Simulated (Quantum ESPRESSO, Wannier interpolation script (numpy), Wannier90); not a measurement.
# Ta: cost and accuracy of the Hall conductivities, part 2 of 2

Aim: repeat the whole chain for Ta with tighter settings, and see what each step buys.

Quantum ESPRESSO and Wannier90; PBE, plane waves, spinors with spin–orbit coupling; Wannier interpolation.

So far, spin Hall conductivity: step 6 (interpolation on dense meshes) -133.

### Step 9. Interpolation on dense meshes

Level of this step: Wannier interpolation of PBE plane-wave DFT on spinors with spin-orbit coupling, PseudoDojo norm-conserving fully relativistic potentials; rigid bands, intrinsic parts (Wannier interpolation script (numpy)).

The same sums are made on Wannier90's model.

Contents of berry.in:

```
seed = w
model = wannier90
reduce_mesh = true
fermi_energy = 18.48817
temperature = 100
threads = 4
electrons = 5
meshes = 42 42 42  90 90 90  132 132 132
outer_window = 10.36 58.65
frozen_window = 10.36 21.49
broadening = 0.05
```

On the command line:

```
> python berry.py berry.in
```

The log of the run:

```text
Wannier interpolation of Berry-phase quantities

 bands 38, functions 18, k-points 216 (6 6 6), neighbours 12
 states in the outer window: 32 to 36; frozen: 4 to 10
 subspace: Omega_I = 17.9579 A^2 [...]; least singular value of the projections 3.56e-02; [...]; share on the trial orbitals 0.9626
 total spread 30.8314 A^2
   n      centre (A)                     spread (A^2)
   1    0.0000    0.0000    0.0000     2.2108
   2    0.0000    0.0000    0.0000     2.2108
   3    0.0000    0.0000    0.0000     2.4149
   4    0.0000    0.0000    0.0000     2.4149
   5    0.0000    0.0000    0.0000     2.4150
   6    0.0000    0.0000    0.0000     2.4150
[...]
sums are averaged over 96 operations of the point group (48 with time reversal)
 Fermi level of the model for 5 electrons at 100 K: 18.4197 eV (-68 meV from the typed one)
 model ready after 7 s

 anomalous Hall conductivity at the Fermi level (S/cm)
   mesh            T = 0: yz          zx          xy    |  T: yz          zx          xy       seconds   points summed
   42   42   42          0.0         0.0         0.0  |         0.0         0.0         0.0      20.6     74088
   90   90   90          0.0         0.0         0.0  |         0.0         0.0         0.0       7.0     25920
  132  132  132          0.0         0.0         0.0  |         0.0         0.0         0.0      17.8     70848
 mesh 42 42 42: spin Hall z:xy x:yz y:zx    -117.6    -117.6    -117.6; orbital    4116.0    4116.0    4116.0; Nernst   0.000   0.000   0.000
 mesh 90 90 90: spin Hall z:xy x:yz y:zx    -118.8    -118.8    -118.8; orbital    4116.8    4116.8    4116.8; Nernst   0.000   0.000   0.000
 mesh 132 132 132: spin Hall z:xy x:yz y:zx    -118.3    -118.3    -118.3; orbital    4115.5    4115.5    4115.5; Nernst   0.000   0.000   0.000
 largest part removed by the averaging on the shifted mesh 42 42 42 (noise of model and mesh): ahc 0, shc 29, ohc 28

 at the Fermi level, T = 100 K: states below 5.000, density of states 1.326 /eV a cell
[...]
plasma energies xx yy zz (eV):    8.716    8.716    8.716
[...]
spin Hall conductivity ((hbar/e) S/cm); rows current, columns field
   x         0.0        0.0        0.0
             0.0        0.0     -118.3
             0.0      118.3        0.0
   y         0.0        0.0      118.3
             0.0        0.0        0.0
          -118.3        0.0        0.0
   z         0.0     -118.3        0.0
           118.3        0.0        0.0
             0.0        0.0        0.0
 orbital (atom-centred) Hall conductivity ((hbar/e) S/cm); rows current, columns field
   x         0.0        0.0        0.0
             0.0        0.0     4115.5
             0.0    -4115.5        0.0
   y         0.0        0.0    -4115.5
             0.0        0.0        0.0
          4115.5        0.0        0.0
   z         0.0     4115.5        0.0
         -4115.5        0.0        0.0
             0.0        0.0        0.0
[...]
done after 53 s
```

Wall time 53 s (4 threads of Intel Xeon at 2.70GHz, shared host); peak memory 0.33 GiB.

Counting electrons on the dense mesh moves the Fermi energy by -68 meV from the typed one; the mesh and smearing of the self-consistent run and the miss of the model all enter. All sums of the script use the moved value.

The model follows the run's bands within 1.5 eV of the Fermi energy to 18 meV r.m.s. and 59 meV at worst, inside the 50 and 400 meV that were set as limits.

On the meshes from coarse to fine the spin Hall component z:xy at 100 K reads -118, -119 and -118 (hbar/e) S/cm. The last step changes it by under 1 %, so at the Fermi energy the sum has settled for this model.

### Step 10. Self-consistent run, Quantum ESPRESSO

The chain is run anew with the cutoff, the self-consistent mesh, the Wannier mesh and the top of the frozen window raised together, so their effects aren't told apart.

Contents of scf.in:

```
&control
  calculation = 'scf', prefix = 'w', outdir = './tmp', pseudo_dir = './pseudo'
/
&system
  ibrav = 0, nat = 1, ntyp = 1
  ecutwfc = 58
  occupations = 'smearing', smearing = 'fd', degauss = 0.003675
  nbnd = 29
  noncolin = .true., lspinorb = .true.
/
&electrons
  conv_thr = 1e-09, mixing_beta = 0.4, mixing_mode = 'plain', electron_maxstep = 100
/
CELL_PARAMETERS angstrom
 -1.65128000 1.65128000 1.65128000
 1.65128000 -1.65128000 1.65128000
 1.65128000 1.65128000 -1.65128000
ATOMIC_SPECIES
 Ta 1.0 Ta.upf
ATOMIC_POSITIONS crystal
 Ta 0.00000000 0.00000000 0.00000000
K_POINTS automatic
 11 11 11 0 0 0
```

On the command line:

```
> OMP_NUM_THREADS=1 mpirun -n 4 pw.x -nk 4 -in scf.in > scf.out
```

The log of the run:

```text
[excerpt: banner, timings and solver notes left out]
[banner, memory and clock lines left out]
     bravais-lattice index     =            0
     lattice parameter (alat)  =       5.4048  a.u.
     unit-cell volume          =     121.5399 (a.u.)^3
     number of atoms/cell      =            1
     number of atomic types    =            1
     number of electrons       =        13.00
     number of Kohn-Sham states=           29
[...]
The total energy is F=E-TS. E is the sum of the following terms:
     one-electron contribution =     -16.90842619 Ry
     hartree contribution      =      14.69393023 Ry
     xc contribution           =     -29.70515873 Ry
     ewald contribution        =     -98.54782347 Ry
     convergence has been achieved in   7 iterations
     XML data file, charge density, pseudopotentials, collected wavefunctions
                                        0.00s GPU  (     474 calls)
                                        0.00s GPU  (     474 calls)
[key lines of the parts left out:]
!    total energy              =    -130.46811881 Ry
the Fermi energy is    18.4288 ev
```

Elapsed: 15 s, on 4 MPI ranks.

Numbers from this step:

```
Fermi energy : 18.43 eV
```

The run, held to time reversal, converged; its Fermi energy lies at 18.43 eV on this program's zero.

Against the run before, the free energy moves by -26 meV an atom.

### Step 11. Wannier90

Wannier90 is run for this member, with no localisation steps.

Contents of w.win:

```
num_wann = 18
num_bands = 38
exclude_bands = 1-8
dis_win_max = 57.92
dis_froz_max = 22.43
dis_num_iter = 40
dis_conv_tol = 1e-7
dis_mix_ratio = 0.8
num_iter = 0
conv_tol = 1e-6
conv_window = 4
num_print_cycles = 50
guiding_centres = true
spinors = true
spn_formatted = true
write_u_matrices = true
begin projections
f=0.000000,0.000000,0.000000:s;p;d
end projections
begin unit_cell_cart
ang
 -1.65128000 1.65128000 1.65128000
 1.65128000 -1.65128000 1.65128000
 1.65128000 1.65128000 -1.65128000
end unit_cell_cart
begin atoms_frac
Ta 0.00000000 0.00000000 0.00000000
end atoms_frac
mp_grid = 7 7 7
begin kpoints
 0.0000000000 0.0000000000 0.0000000000
 0.0000000000 0.0000000000 0.1428571429
 0.0000000000 0.0000000000 0.2857142857
 ... (the rest of the uniform mesh)
end kpoints
```

On the command line:

```
> OMP_NUM_THREADS=1 mpirun -n 4 wannier90.x w > wannier90.out
```

The log of the run:

```text
[excerpt: banners, tables of k-points and intermediate centres left out]
                                    SYSTEM
                                    ------
                              Lattice Vectors (Ang)
                    a_1    -1.651280   1.651280   1.651280
                    a_2     1.651280  -1.651280   1.651280
                    a_3     1.651280   1.651280  -1.651280
                   Unit Cell Volume:      18.01035  (Ang^3)
                        Reciprocal-Space Vectors (Ang^-1)
                    b_1     0.000000   1.902520   1.902520
[...]
 All done: wannier90 exiting
```

Wannier90's subspace iteration was stopped at its cap, which is common practice; the check of the interpolation is the first test of the model.

Read from the output:

```yaml
gauge_invariant_spread: 18.52 Å²
diagonal_spread: 0.003554 Å²
off_diagonal_spread: 13.32 Å²
total_spread: 31.84 Å²
```

Interpolated by postw90 (geninterp) along a path through the zone, the model misses the run's bands near the Fermi energy by 13 meV r.m.s. (63 meV at most).

### Step 12. Berry-phase sums

The same sums are made on Wannier90's model.

Contents of berry.in:

```
seed = w
model = wannier90
reduce_mesh = true
fermi_energy = 18.42880
temperature = 100
threads = 4
electrons = 5
meshes = 42 42 42  91 91 91  133 133 133
outer_window = 10.36 57.92
frozen_window = 10.36 22.43
broadening = 0.05
```

On the command line:

```
> python berry.py berry.in
```

The log of the run:

```text
Wannier interpolation of Berry-phase quantities

 bands 38, functions 18, k-points 343 (7 7 7), neighbours 12
 states in the outer window: 32 to 36; frozen: 4 to 10
 subspace: Omega_I = 18.5175 A^2 [...]; least singular value of the projections 3.58e-02; [...]; share on the trial orbitals 0.9638
 total spread 31.8398 A^2
   n      centre (A)                     spread (A^2)
   1    0.0000    0.0000    0.0000     2.3035
   2    0.0000    0.0000    0.0000     2.3035
   3    0.0000    0.0000    0.0000     2.5186
   4    0.0000    0.0000    0.0000     2.5186
   5    0.0000    0.0000    0.0000     2.5187
   6    0.0000    0.0000    0.0000     2.5187
[...]
sums are averaged over 96 operations of the point group (48 with time reversal)
 Fermi level of the model for 5 electrons at 100 K: 18.4216 eV (-7 meV from the typed one)
 model ready after 9 s

 anomalous Hall conductivity at the Fermi level (S/cm)
   mesh            T = 0: yz          zx          xy    |  T: yz          zx          xy       seconds   points summed
   42   42   42          0.0         0.0         0.0  |         0.0         0.0         0.0      18.8     74088
   91   91   91          0.0         0.0         0.0  |         0.0         0.0         0.0       8.5     28812
  133  133  133          0.0         0.0         0.0  |         0.0         0.0         0.0      22.2     75460
 mesh 42 42 42: spin Hall z:xy x:yz y:zx    -109.5    -109.5    -109.5; orbital    4081.5    4081.5    4081.5; Nernst   0.000   0.000   0.000
 mesh 91 91 91: spin Hall z:xy x:yz y:zx    -111.1    -111.1    -111.1; orbital    4081.8    4081.8    4081.8; Nernst   0.000   0.000   0.000
 mesh 133 133 133: spin Hall z:xy x:yz y:zx    -111.0    -111.0    -111.0; orbital    4082.0    4082.0    4082.0; Nernst   0.000   0.000   0.000
 largest part removed by the averaging on the shifted mesh 42 42 42 (noise of model and mesh): ahc 0, shc 28, ohc 46

 at the Fermi level, T = 100 K: states below 5.001, density of states 1.326 /eV a cell
[...]
plasma energies xx yy zz (eV):    8.699    8.699    8.699
[...]
spin Hall conductivity ((hbar/e) S/cm); rows current, columns field
   x         0.0        0.0        0.0
             0.0        0.0     -111.0
             0.0      111.0        0.0
   y         0.0        0.0      111.0
             0.0        0.0        0.0
          -111.0        0.0        0.0
   z         0.0     -111.0        0.0
           111.0        0.0        0.0
             0.0        0.0        0.0
 orbital (atom-centred) Hall conductivity ((hbar/e) S/cm); rows current, columns field
   x         0.0        0.0        0.0
             0.0        0.0     4082.0
             0.0    -4082.0        0.0
   y         0.0        0.0    -4082.0
             0.0        0.0        0.0
          4082.0        0.0        0.0
   z         0.0     4082.0        0.0
         -4082.0        0.0        0.0
             0.0        0.0        0.0
[...]
done after 58 s
```

Run time: 59 s. Hardware: 4 threads; peak memory 0.49 GiB; 3.3 min of CPU time.

The model follows the run's bands within 1.5 eV of the Fermi energy to 13 meV r.m.s. and 63 meV at worst, inside the 50 and 400 meV that were set as limits.

On the meshes from coarse to fine the spin Hall component z:xy at 100 K reads -110, -111 and -111 (hbar/e) S/cm. The last step changes it by under 1 %, so at the Fermi energy the sum has settled for this model.

### Step 13. The runs together

```csv
run,spin Hall conductivity ((hbar/e) S/cm),"miss along the path near the Fermi energy, r.m.s. (eV)"
"598.7 eV, SCF 7×7×7, Wannier 5×5×5",-133,0.0444
"666.7 eV, SCF 9×9×9, Wannier 6×6×6",-118,0.0176
"789.1 eV, SCF 11×11×11, Wannier 7×7×7",-111,0.0129
```

The runs together, line z:xy. The spin Hall conductivity, z:xy by shift of the Fermi energy, zero at the neutral filling; values in (hbar/e) S/cm:

```
shift of the Fermi energy (eV)  598.7 eV, SCF 7×7×7, Wannier 5×5×5  666.7 eV, SCF 9×9×9, Wannier 6×6×6  789.1 eV, SCF 11×11×11, Wannier 7×7×7
                         -1.50                                 612                                 565                                    550
                         -1.40                                 550                                 534                                    476
                         -1.35                                 397                                 445                                    378
                         -1.25                                 134                                 159                                    113
                         -1.20                                16.6                                43.5                                    5.5
                         -1.10                                -204                                -175                                   -194
                         -1.00                                -335                                -261                                   -262
                         -0.95                                -375                                -274                                   -275
                         -0.85                                -409                                -281                                   -270
                         -0.75                                -404                                -309                                   -289
                         -0.70                                -411                                -328                                   -303
                         -0.60                                -473                                -421                                   -400
                         -0.55                                -510                                -479                                   -460
                         -0.45                                -488                                -444                                   -425
                         -0.35                                -249                                -220                                   -198
                         -0.30                                -180                                -153                                   -136
                         -0.20                                -127                                -102                                  -90.4
                         -0.10                                -121                                -101                                  -92.2
                         -0.05                                -125                                -108                                  -99.2
                          0.00                                -133                                -118                                   -111
                          0.05                                -144                                -132                                   -126
                          0.10                                -160                                -148                                   -146
                          0.20                                -205                                -196                                   -198
                          0.30                                -270                                -263                                   -269
                          0.35                                -312                                -305                                   -313
                          0.45                                -421                                -414                                   -424
                          0.55                                -586                                -572                                   -580
                          0.60                                -695                                -670                                   -678
                          0.70                                -837                                -862                                   -861
                          0.75                                -868                                -893                                   -898
                          0.85                                -938                                -966                                   -974
                          0.95                               -1002                               -1034                                  -1044
                          1.00                               -1031                               -1065                                  -1078
                          1.10                               -1041                               -1080                                  -1092
                          1.20                               -1005                               -1034                                  -1049
                          1.25                                -985                               -1012                                  -1031
                          1.35                                -953                                -979                                   -997
                          1.40                                -940                                -962                                   -984
                          1.50                                -915                                -938                                   -958
```

### Step 14. Results

* spin Hall conductivity z:xy, 598.7 eV, SCF 7×7×7, Wannier 5×5×5: -133 (hbar/e) S/cm
* spin Hall conductivity z:xy, 666.7 eV, SCF 9×9×9, Wannier 6×6×6: -118 (hbar/e) S/cm
* spin Hall conductivity z:xy, 789.1 eV, SCF 11×11×11, Wannier 7×7×7: -111 (hbar/e) S/cm

In words: From the first to the last of the runs compared the spin Hall conductivity goes from -133 to -111 (hbar/e) S/cm; the last two runs agree within 7 %. Only the intrinsic part is computed; wherever there are carriers, scattering adds side-jump and skew parts of either sign.

[Logs and program files are shortened in this print: banners, set-up blocks, solver, clock and traceback lines can be left out without a mark of their own.]

[Logs are printed without paths, hosts, clocks, repeated set-up lines and the standing remarks that a program may print on its own settings, such as how far it seeks lower states.]

[Hosts, paths, dates, database ids (printed as entryN), source tags and the programs' standing remarks are cut or masked in the printed files.]

[Where a cell is said to come from a database of computed structures, the database is the Materials Project.]

[Lattice constants of own cells that a recipe calls measured were typed without a cited source.]

[This study's Quantum ESPRESSO runs used version 7.5.]
